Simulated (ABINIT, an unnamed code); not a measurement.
An input for ABINIT 10.8.3.22 (patched build) (LiH (Fm-3m)):

```
acell 3*1.0 Angstrom
rprim 
  -0.000000000000 2.036750000000 2.036750000000
  2.036750000000 -0.000000000000 2.036750000000
  2.036750000000 2.036750000000 -0.000000000000
ntypat 2
znucl 3 1
natom 2
typat 1 2
xred 
  0.000000000000 0.000000000000 0.000000000000
  0.500000000000 0.500000000000 0.500000000000
pp_dirpath "pseudos"
pseudos "Li.upf, H.upf"
ecut 33
ngkpt 6 6 6
nshiftk 1
shiftk 0 0 0
kptopt 1
chksymbreak 0
iscf -2
irdden 1
istwfk *1
nband 120
nbdbuf 10
tolwfr 1e-09
nstep 60
prtvol 0
indata_prefix "in"
outdata_prefix "out"
tmpdata_prefix "tmp"
```

The database entry behind the starting cell differs from later determinations by our own check (the deuteride, about 0.2 % short), so it need not match the best structure at ambient conditions.

```sh
abinit run.abi > log
```

Q: How long will it take on 1 MPI rank of Intel Xeon Platinum 8375C at 2.90GHz (Ice Lake), shared host, and how much memory?

It took 36 s; on shared hardware allow 18 s to 72 s. Peak host memory was 0.08 GiB.

[Paths, hosts, dates, memory and timing lines, banners, echoed tables and standing remarks are left out of the program output.]

[Logs are printed without paths, hosts, clocks, repeated set-up lines and the standing remarks that a program may print on its own settings, such as how far it seeks lower states.]

[Runs of the session that timed out or met a known fault of the program may be left out.]

[Hosts, paths, dates, database ids (printed as entryN), source tags and the programs' standing remarks are cut or masked in the printed files.]

[G0W0 gaps are taken among the corrected bands and points alone; a level outside them can change the order at an edge.]

[Where the unnamed code stands beside ABINIT at settings called matched, ABINIT's density can come from a denser mesh and the files from another edition; pairs whose starting gaps differed by over 0.03 eV were left out, so agreement reads better than it is.]
